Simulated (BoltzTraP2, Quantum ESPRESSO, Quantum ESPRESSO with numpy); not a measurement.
## Cs2Se: Seebeck coefficient, 600 K against p-type doping, fitted and tested on a withheld row

System: Cs2Se, 2 Cs and 1 Se in the cell, space group Fm-3m. Cell as run: a = 5.743, b = 5.743, c = 5.743 Å, angles 60.0, 60.0, 60.0°, 3 atoms. From the study “Band extrema and thermoelectric coefficients of Cs2Se”.

Method: DFT LDA, scalar-relativistic, plane waves, PseudoDojo norm-conserving pseudopotentials (Quantum ESPRESSO 7.5). Settings shared by all rows: cutoff 86 Ry. Semilocal functionals usually give gaps that are too small, and light masses that are too light along with them. Spin–orbit coupling is left out, which can shift and split bands of the heavier elements. If the crystal is layered, the relaxed spacing and all that follows from it lack the dispersion forces that bind the layers.

Mean of the diagonal.

Computed values, one withheld:

```tsv
p-type doping (cm⁻³)	Seebeck coefficient, 600 K (μV/K)
1.000e17	1024.2
1.000e18	825.8
3.000e18	?
1.000e19	627.4
3.000e19	532.8
1.000e20	429.3
3.000e20	335.2
1.000e21	233.4
```

Choose a law, fit it, and give the withheld Seebeck coefficient, 600 K (p-type doping = 3.000e18 cm⁻³).

**Law.** For a non-degenerate semiconductor the Seebeck coefficient moves by (k/e) ln 10 = 198 μV/K for each decade of carriers, a straight line in log10 n. Only rows with |S| over 200 μV/K (a picked bound, near the onset of degeneracy) and past any maximum of |S| are used. In symbols, S = c0 + c1 log10 n, with Seebeck coefficient, 600 K in μV/K.

**Fit.** Least squares on 7 rows: the means are 19.2791 for log10 n and 572.586 for the value; the sums about the means are Sxx = 11.8636 and Sxy = -2347.7. So c1 = Sxy/Sxx = -197.891 and c0 = 572.586 − c1 × 19.2791 = 4387.75.

```tsv
p-type doping (cm⁻³)	log10 n	computed	fit	computed − fit
1.000e17	17	1024.2	1023.60	0.60
1.000e18	18	825.8	825.71	0.09
1.000e19	19	627.4	627.82	-0.42
3.000e19	19.477	532.8	533.43	-0.63
1.000e20	20	429.3	429.93	-0.63
3.000e20	20.477	335.2	335.54	-0.34
1.000e21	21	233.4	232.04	1.36
```

The slope is -198 μV/K a decade, 100 % of the non-degenerate 198.

**Prediction.** At p-type doping = 3.000e18 cm⁻³, log10 n = 18.477, so the law predicts 731.32 μV/K. The computed value is 731.1 μV/K, 0.22 below the prediction (under 0.1 % of it). The row lies between fitted rows, so this is an interpolation. The miss is smaller than the rms residual of the fit, 0.69.

Measured cost of this study's runs, whether or not they are used above (Quantum ESPRESSO's pw.x, LDA, Cs2Se, 3 atoms, cutoff 86 Ry), all on 4 MPI ranks of Arm Neoverse V2, shared host:

| run | k-mesh | dense mesh | runs | wall time |
| --- | --- | --- | --- | --- |
| SCF | 6×6×6 | – | 2 | 45 to 61 s each |
| cell relaxation | 6×6×6 | – | 1 | 14 min |
| states at fixed density | 12×12×12 | 12×12×12 | 1 | 4.9 min |
| bands at fixed density | – | – | 2 | 78 s to 3.8 min each |

Each time is that of one step. Some steps read the files of earlier runs, which need not all be listed here.

[Launcher and loader lines and one remark on files are left out of these logs.]

[Logs are printed without paths, hosts, clocks, repeated set-up lines and the standing remarks that a program may print on its own settings, such as how far it seeks lower states.]

[Hosts, paths, dates, database ids (printed as entryN), source tags and the programs' standing remarks are cut or masked in the printed files.]
